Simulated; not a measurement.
# V_Cd in CdS (F-43m), charge 0, part 2 of 2

Aim: the structure, spin and electronic states of V_Cd in CdS (F-43m) with charge 0. The model is a cell of 24 host atoms with 1 Cd taken out.

Plane-wave PAW DFT, r2SCAN; relaxation and single points of a defect supercell.

So far: The starting structure; Relaxation, r2SCAN.

## (3) Single point on the relaxed structure

Level of this step: plane-wave PAW DFT, r2SCAN; single point of a neutral defect supercell on the structure relaxed with r2SCAN; PAW set soft_1.

This run also reports how far each state near the gap is spread, and the spin density at the nuclei.

The input, q0_M2.point/input.yaml:

```yaml
crystal:
  checkpoint: "../q0_M2.relax.run"
  host: checkpoint
basis:
  ecutwfc: 500
  xc_grid: 2
hamiltonian:
  xc: r2scan
  pseudopotentials: { kind: paw, paw: { folder: soft_1 } }
kpoints:
  mp_grid: { grid: [2, 2, 2], shift: [0.5, 0.5, 0.5] }
magnetization:
  spin_polarized: true
  initial_magnetization: 2
  spin_locking: { lock_magnetization: hard }
scf:
  occupations: { method: fixed }
  max_iter: 100
output:
  forces: true
  eigenvalues: true
  charged_corrections:
    epsilon: 6.49
    static_epsilon: 10.34
    defect_position: [0.5, 0.5, 0.666667]
  eigenstates: { localisation: true }
  populations: true
  efg: {}
  band_densities: [{ bands: [v1, v1] }, { bands: [c1, c1] }]
  write_density: true
  write_potential: true
  volumetric_format: npy
  elf: true
checkpoint:
  read: "../q0_M2.relax.run"
  write: "../q0_M2.point.run"
  compress: false
  write_wavefunctions: false
  write_every: 100000
```

Launch:

```sh
$ dft run input.yaml --threads 4 --pin off --max-ram 7536MiB --backend cpu --events-out ev --progress --plain --runs-dir out
```

Numbers of over 12 decimals in the logs are rounded to 6 here.

Log:

```text
[...]
crystal.checkpoint: the structure is that of <dir>, a `relax` run, at its step 4: its result, under r2scan at a charge of 0 e; 23 atoms read, 0 with a starting moment; crystal.structure_sha256 for this input is
Cd: output.efg is read without spin–orbit coupling, which moves field gradients at and beside such atoms by some per cent and up to a factor of two; PAW files take it under magnetization.noncollinear and magnetization.spin_orbit
[...]
Crystal: 23 atoms, lattice volume = 609.484 Å³
Basis set: ecut = 500 eV, 15465 PW (Γ), exchange–correlation on 128×128×192 points (8 copies of the dense FFT grid, shifted against one another)
Bands: 177, of which v1, the nominal top of the filled ones, is band 146 counted from 1 (145 counted from 0)
Symmetry: 1 space group operations
[...]
k-points: 4 of 8 (time reversal used)
[...]
Stability of the state it starts from, as read at its close in the collinear treatment: not read, because the mixer in use, unlike msr1, does not test its closes by its own steps (another_mixer); its run was given moments
Starting moments: Σ|m| = 2 μB on 23 of 23 sites; this step starts from the density that it was given
[...]
SCF iter   1: F=—  HF=-101835.287255 eV  |F-HF|=—  |Δ(HF+E_count)|=         —  Δρ=2.49e-7 (↑2.16e-7 ↓2.49e-7)  dr2=1.29e-9  dr2_τ=8.94e-12  dr2_m=1.34e-11  M=2.000 μB ∫|m|=2.239 μB  β_m=1.20  ethr=1.41e-12  ⟨swp⟩=3.5  Hψ=3541  notcnv=0
[...]
SCF iter   2: F=-101835.287255 eV  HF=-101835.287255 eV  |F-HF|=1.16e-10  |Δ(HF+E_count)|=  1.75e-10  Δρ=1.64e-7 (↑1.64e-7 ↓1.62e-7)  dr2=6.23e-10  dr2_τ=4.65e-12  dr2_m=1.57e-12  M=2.000 μB ∫|m|=2.239 μB  ethr=1.00e-12  ⟨swp⟩=6.0  Hψ=6188  notcnv=0
SCF 1 converged in 2 iterations: F = -101835.287255 eV  dr2 = 6.23e-10
[...]
this state was not tested for a lower state beside it, because the mixer in use, unlike msr1, does not test its closes by its own steps (another_mixer; see scf.mixing.algorithm and scf.lower_state_search)
SCF converged after 2 iterations
Magnetization: 2.0000 μB (147.0000 up, 145.0000 down)
Absolute magnetization: 2.2413 μB (∫|ρ↑−ρ↓|, with the PAW one-centre terms)
[...]
Per-site moments (μB) at R_I (Å): [(0.00130227, 1.048732), (0.094515, 1.056555), (0.00194029, 1.051262), [... 20 left out ...]
Free energy (F): -101835.287255 eV
[...]
Internal energy: -101835.287255 eV  (E = F + TS)
E sigma→0 (E₀):  -101835.287255 eV
Fermi energy:    5.519776 (↑ 5.417248, ↓ 5.519776) eV
[...]
--- Forces (eV/Å), atoms counted from 1 ---
  atom   1  Cd    -0.00749033     0.00090127     0.00980493
  atom   2  S      0.00295129    -0.00221566    -0.00520794
  [... 1 atom left out ...]
  atom   4  S      0.00017706    -0.00531433    -0.00571902
  [... 1 atom left out ...]
  atom   6  S      0.00376748    -0.00578790     0.00165311
  atom   7  Cd    -0.01188917     0.00375204     0.00369717
  [... 1 atom left out ...]
  atom   9  Cd    -0.00859311    -0.00368694     0.01342594
  atom  10  S      0.00881072    -0.00632926    -0.00757710
  atom  11  Cd     0.01304214     0.00415140     0.00003878
  [... 1 atom left out ...]
  atom  13  Cd    -0.00413068    -0.01302450    -0.01381887
  [... 1 atom left out ...]
  atom  15  Cd    -0.00701800    -0.00389542     0.01339517
  atom  16  S     -0.00441925     0.00248597     0.00676309
  [... 2 atoms left out ...]
  atom  19  Cd     0.01204240    -0.00854954     0.00137251
  [... 4 atoms left out ...]
  max |Σ_I F_I| component: 1.75e-3 eV/Å
--- PAW observables at the nuclei: V_zz in 10²¹ V/m², potentials from the cell's mean, atoms counted from 1 ---
  [... 6 lines on atoms farther from the defect left out ...]
  atom   4  S  V_zz =    +3.998089   η = 0.1538   by run symmetry: allowed
            electrostatic potential = -1631.863714 V   contact ρ = 19870.631425 e/Å³   contact ρ_s (e/Å³): all electrons +0.621802, valence +0.536335
  [... 2 lines on atoms farther from the defect left out ...]
  atom   6  S  V_zz =    +3.653536   η = 0.0911   by run symmetry: allowed
[...]
atom   7  Cd V_zz =    -2.390686   η = 0.8729   by run symmetry: allowed
[...]
atom   9  Cd V_zz =    -2.187292   η = 0.7249   by run symmetry: allowed
[...]
atom  10  S  V_zz =    +4.481684   η = 0.2129   by run symmetry: allowed
[...]
atom  11  Cd V_zz =    -1.362961   η = 0.3608   by run symmetry: allowed
[...]
atom  13  Cd V_zz =    -2.547084   η = 0.8042   by run symmetry: allowed
[...]
atom  15  Cd V_zz =    -2.082210   η = 0.7254   by run symmetry: allowed
[...]
atom  16  S  V_zz =    +4.198193   η = 0.2145   by run symmetry: allowed
[...]
atom  19  Cd V_zz =    -2.630900   η = 0.9428   by run symmetry: allowed
[...]
--- Band table (eV; the first three rows and the last of 8) ---
[...]
[... further k-points left out ...]
--- Löwdin populations: 23 sites ---
  site symbol       q [e]    m [muB]
     0     Cd     18.7053     0.0003
     1      S      7.0526     0.1293
  [... 1 atom left out ...]
     3      S      6.8653     0.4756
  [... 1 atom left out ...]
     5      S      6.9096     0.3412
     6     Cd     18.7007    -0.0000
  [... 1 atom left out ...]
     8     Cd     18.7022    -0.0015
     9      S      6.8644     0.4605
    10     Cd     18.6945    -0.0020
  [... 1 atom left out ...]
    12     Cd     18.7009    -0.0000
  [... 1 atom left out ...]
    14     Cd     18.7018    -0.0015
    15      S      6.8682     0.4495
  [... 2 atoms left out ...]
    18     Cd     18.7012    -0.0008
  [... 4 atoms left out ...]
  spilling = 0.007068 (of n_electrons = 292.000000)
--- Band densities, each state counted as filled ---
  window                                       electrons  max residual (eV)  cut levels
  bands: [v1, v1]                    1.000000 + 1.000000             1.6e-5           0
  bands: [c1, c1]                    1.000000 + 1.000000             1.4e-5           0
```

Elapsed: 29 s, on 4 threads of AMD EPYC 9B14 (Zen 4), shared host; peak memory 3 GiB.

States next to the filling edge at the first k-point, on the run's own zero (eigenstates.tsv). The participation number counts the atoms that a state is spread over, of 23; bands count from 0.

| spin | band | energy (eV) | occupation | participation | largest share on | share |
| --- | --- | --- | --- | --- | --- | --- |
| down | 139 | 4.814 | 1.00 | 15.8 | S16 | 0.08 |
| down | 140 | 4.869 | 1.00 | 14.0 | S23 | 0.14 |
| down | 141 | 4.975 | 1.00 | 13.9 | S22 | 0.14 |
| down | 142 | 5.128 | 1.00 | 7.8 | S6 | 0.30 |
| down | 143 | 5.317 | 1.00 | 12.1 | S6 | 0.13 |
| down | 144 | 5.520 | 1.00 | 3.1 | S4 | 0.53 |
| down | 145 | 5.686 | 0.00 | 8.8 | S6 | 0.28 |
| down | 146 | 5.794 | 0.00 | 4.2 | S10 | 0.35 |
| down | 147 | 8.087 | 0.00 | 22.4 | Cd3 | 0.06 |
| down | 148 | 9.567 | 0.00 | 15.8 | Cd21 | 0.13 |
| down | 149 | 9.607 | 0.00 | 18.8 | Cd15 | 0.08 |
| up | 141 | 4.766 | 1.00 | 14.6 | S10 | 0.12 |
| up | 142 | 4.774 | 1.00 | 9.6 | S6 | 0.24 |
| up | 143 | 4.812 | 1.00 | 12.6 | S4 | 0.18 |
| up | 144 | 5.017 | 1.00 | 15.8 | S16 | 0.10 |
| up | 145 | 5.376 | 1.00 | 15.7 | S12 | 0.10 |
| up | 146 | 5.417 | 1.00 | 16.6 | S6 | 0.08 |
| up | 147 | 8.018 | 0.00 | 22.4 | Cd3 | 0.06 |
| up | 148 | 9.527 | 0.00 | 16.1 | Cd21 | 0.13 |
| up | 149 | 9.557 | 0.00 | 18.4 | Cd15 | 0.09 |
| up | 150 | 9.562 | 0.00 | 19.5 | Cd13 | 0.09 |
| up | 151 | 9.599 | 0.00 | 18.0 | Cd19 | 0.10 |

Under r2SCAN at the first k-point of a 2×2×2 shifted mesh, the highest filled state is spin down, spread over 3 of 23 atoms, and the lowest empty one, 0.17 eV above it, is spin down, spread over 9 of 23 atoms.

Löwdin populations of the atoms near the centre, and their excess over far atoms of the same element, which can also hold differences between inequivalent host sites (the log counts sites from 0):

```
atom  distance from the centre (Å)  electrons  excess
  S6                          2.49      6.910  -0.181
 S16                          2.54      6.868  -0.222
 S10                          2.55      6.864  -0.226
  S4                          2.61      6.865  -0.225
 Cd9                          4.09     18.702   0.000
Cd15                          4.10     18.702   0.000
 Cd7                          4.11     18.701  -0.001
Cd13                          4.11     18.701  -0.001
```

The largest moments in the atoms' spheres: S4 0.33, S10 0.32, S16 0.31, S6 0.24, S2 0.09, S8 0.04 μB.

Isotropic hyperfine couplings from the contact spin densities (Fermi contact term with core polarisation, no dipolar part), the largest:

| atom | isotope | distance from the centre (Å) | contact spin density (e/Å³) | A (MHz) |
| --- | --- | --- | --- | --- |
| Cd17 | 111Cd | 4.15 | -1.61 | 113.3 |
| Cd5 | 111Cd | 4.16 | -1.60 | 112.8 |
| Cd11 | 111Cd | 4.15 | -1.59 | 112.1 |
| Cd21 | 111Cd | 4.15 | -1.12 | 79.3 |
| Cd15 | 111Cd | 4.10 | -0.940 | 66.3 |
| Cd19 | 111Cd | 4.12 | -0.933 | 65.8 |
| Cd9 | 111Cd | 4.09 | -0.928 | 65.5 |
| Cd13 | 111Cd | 4.11 | -0.686 | 48.4 |
| Cd7 | 111Cd | 4.11 | -0.684 | 48.3 |
| Cd3 | 111Cd | 5.86 | -0.234 | 16.5 |

Spin density in the ac plane at fractional y = 0.500, through the centre, with atoms of Cd within 0.45 Å of it.

Ten even steps from '_' (-0.003 e/Å³) to '@' (0.056 e/Å³), each cell a mean:
```
....______......______..::..________________..
__..____________________....__________________
____________..----..__________________________
____________::**@@##--..______________________
____________..--++**==::______________________
________________..::::..______________________
..______________________________________......
--::________....______________......______::--
::::..____..--==--..________..::====::..____::
__________..==%%@@++::..____..::**@@%%--..____
__________..::++@@@@++::______..==%%@@++::....
..________......::====::..______..::--::......
____________....______..______________________
______________________________________________
____________________....__________________....
::..________________..::::..______________..::
::::..____......____..::::..________________..
__________..::::..______....__________________
__________..::::::..__________________________
____________..::::::..________________......__
________________......__________________..____
______________________________________________
____________________....____________________..
::..______....______..::....______________..::
```
Columns run along a (8.3 Å), rows up along c (12.5 Å). Atoms in or near the plane, at fractional coordinates: Cd at (0.01, 0.00), Cd at (0.00, 0.34), Cd at (0.00, 0.67), Cd at (0.50, 0.00), Cd at (0.50, 0.33).

ELF in the ac plane at fractional y = 0.500, through the centre, with atoms of Cd within 0.45 Å of it. It is the smooth field of the valence electrons, not physical close to the nuclei.

Ten even steps from '_' (0.01) to '@' (0.90), each cell a mean:
```
%%##==::::**##**--::==##%%++::::++####++::::++
--==--::::##@@@@%%++::::==--::..++%%@@@@##==::
........::##@@@@@@@@##--........==%%@@@@@@%%==
==..____..++%%@@@@@@@@##--..____::**%%%%@@%%##
--..______..++##%%@@%%##==..______::--++++++==
....__________::==++++==::__________......::::
==::..______________..____________......--==++
@@++--..::--==::..__________..--====::..::++@@
%%**--::--##%%##**--________::**##%%%%++::::++
------..--##@@@@@@%%++..____::**%%@@@@@@##--::
........--##@@@@@@@@%%==..____--##@@@@@@@@##==
--..____::++##%%@@@@%%**::______--**%%%%%%%%**
--..______..--++++++++==::________::--==++====
....________......::::......________....::::::
==--..________..::--====--::..______..::--==++
@@++--..::----..::--##@@##==::..----::..::++@@
##**--..--**##**--::--##%%++::..++####++::::++
----::..--%%@@@@%%++::::----::..++%%@@%%##==::
........--##@@@@@@%%**::........++%%@@@@@@%%++
==..____..==##%%@@%%%%++::____..::**%%@@@@%%##
--..______..--==++++++==::________::==++**++++
....__________......::....__________..........
==::....____....::--====--::..______....::--==
@@**--..::----::::--##@@##--::..--==--..::==%%
```
Columns run along a (8.3 Å), rows up along c (12.5 Å). Atoms in or near the plane, at fractional coordinates: Cd at (0.01, 0.00), Cd at (0.00, 0.34), Cd at (0.00, 0.67), Cd at (0.50, 0.00), Cd at (0.50, 0.33).

Electrostatic potential energy in the ac plane at fractional y = 0.500, through the centre, with atoms of Cd within 0.45 Å of it. With pseudopotentials it is smooth inside the atoms' cores, unlike the true potential.

Values in eV, 13 rows by 16 columns, each cell a mean:
```
-20 -18  -4   7   6   5   1 -12 -20 -17  -1   7   6   5   3 -10
  6   4   6   8   4  -4   1   7   6   4   7   8   5  -2   3   7
  9  10  11  11  11   9   8  10  11  11  11  11  10   7   5   6
-12   1   9  11  12  12  12  12  12  12  12  11  10   4 -12 -18
-23 -18   0   8   9  10  12  12  12  12  12  10   8   7  -4 -19
 -1  -2   4   7   3   0   6  11  12  12  12  10   4  -1   4   5
 10  10  10  10   9   5   5   8  11  11  11  11   9   6   5   8
 -3   6  10  10   9   5  -6  -9  -2   7  10  10   9   4  -8 -11
-24 -14   3   9   9   6 -10 -23 -24 -15   3   9   9   6 -10 -23
 -9  -9   2   7   4   2   4  -2 -11 -11   0   7   4   1   4  -1
  9   9   9   9   7   2   3   8   9   9   9   9   7   1   3   8
  6   9  10  10   9   7   2   1   6   9  10  10  10   7   2   1
-20  -8   6  10  10   4 -13 -22 -19  -6   7  10  10   6 -11 -22
```
Columns run along a (8.3 Å; values clipped at the 3rd and 97th percentile), rows up along c (12.5 Å). Atoms in or near the plane, at fractional coordinates: Cd at (0.01, 0.00), Cd at (0.00, 0.34), Cd at (0.00, 0.67), Cd at (0.50, 0.00), Cd at (0.50, 0.33).

From the caveats of place-levels on the r2SCAN run of this state at a 2×2×2 shifted mesh, each cut to its opening words:

- charge 0 (2 μB): 3 of its atoms bear a moment where their sites in the host bear none, a quarter or more of an element's: the host was run without spin, so run it with spin
- charge 0 (2 μB): flagged: stability check not made

## (4) What came out

| Quantity | Value |
| --- | --- |
| charge | 0 |
| total moment | 2.00 μB, locked in the input |
| energy gained in the first finished relaxation of this state as set up | 0.24 eV, from the randomly displaced start |
| largest displacement from the ideal sites | 0.08 Å |
| atoms nearest to the centre | S 2.49, S 2.54, S 2.55, S 2.61, Cd 4.09, Cd 4.10, Cd 4.11, Cd 4.11, Cd 4.12, Cd 4.15, Cd 4.15, Cd 4.15 Å |
| highest filled state at the first k-point | spin down, spread over 3 of 23 atoms |
| lowest empty state at the first k-point | 0.17 eV above it, spin down, spread over 9 of 23 atoms |
| largest moment in an atom's sphere | 0.33 μB on S4; 2 others come within a tenth of that |
| largest contact hyperfine coupling | 113 MHz (111Cd, Cd17) |

At charge 0 the cell relaxes by 0.24 eV from its start (a figure that depends in part on that start) in its first finished relaxation; after the last one (r2SCAN) atoms stand up to 0.08 Å from the ideal sites; at the first k-point the highest filled state is spread over 3 of 23 atoms and the lowest empty one lies 0.17 eV above it. place-levels (r2SCAN) holds charge 0 at 2 μB (lowest) and 0 μB (0.19 eV over the lowest), and puts (+1/0) at -0.22 eV (with band filling) and (0/−1) at 0.24 eV above the valence top, with a gap of 1.54 eV. The energy fell by 0.239 eV from the randomly displaced start; against the sites as typed, S6 ends farthest off, by 0.08 Å, once the mean shift is taken out. Keep in mind: the images are only 8.3 Å apart; r2SCAN makes the gap too small and tends to spread out bound carriers; spin–orbit coupling, which can matter with heavy atoms, is left out.

[Logs are printed without paths, hosts, clocks, repeated set-up lines and the standing remarks that a program may print on its own settings, such as how far it seeks lower states.]

[Hosts, paths, dates, database ids (printed as entryN), source tags and the programs' standing remarks are cut or masked in the printed files.]

[A defect's name tells the site on which it was built; relaxed atoms can leave that site.]

[For some hosts the program warned that the k-mesh of the response run may be too coarse for force constants and the static dielectric constant; such warnings are not shown here.]
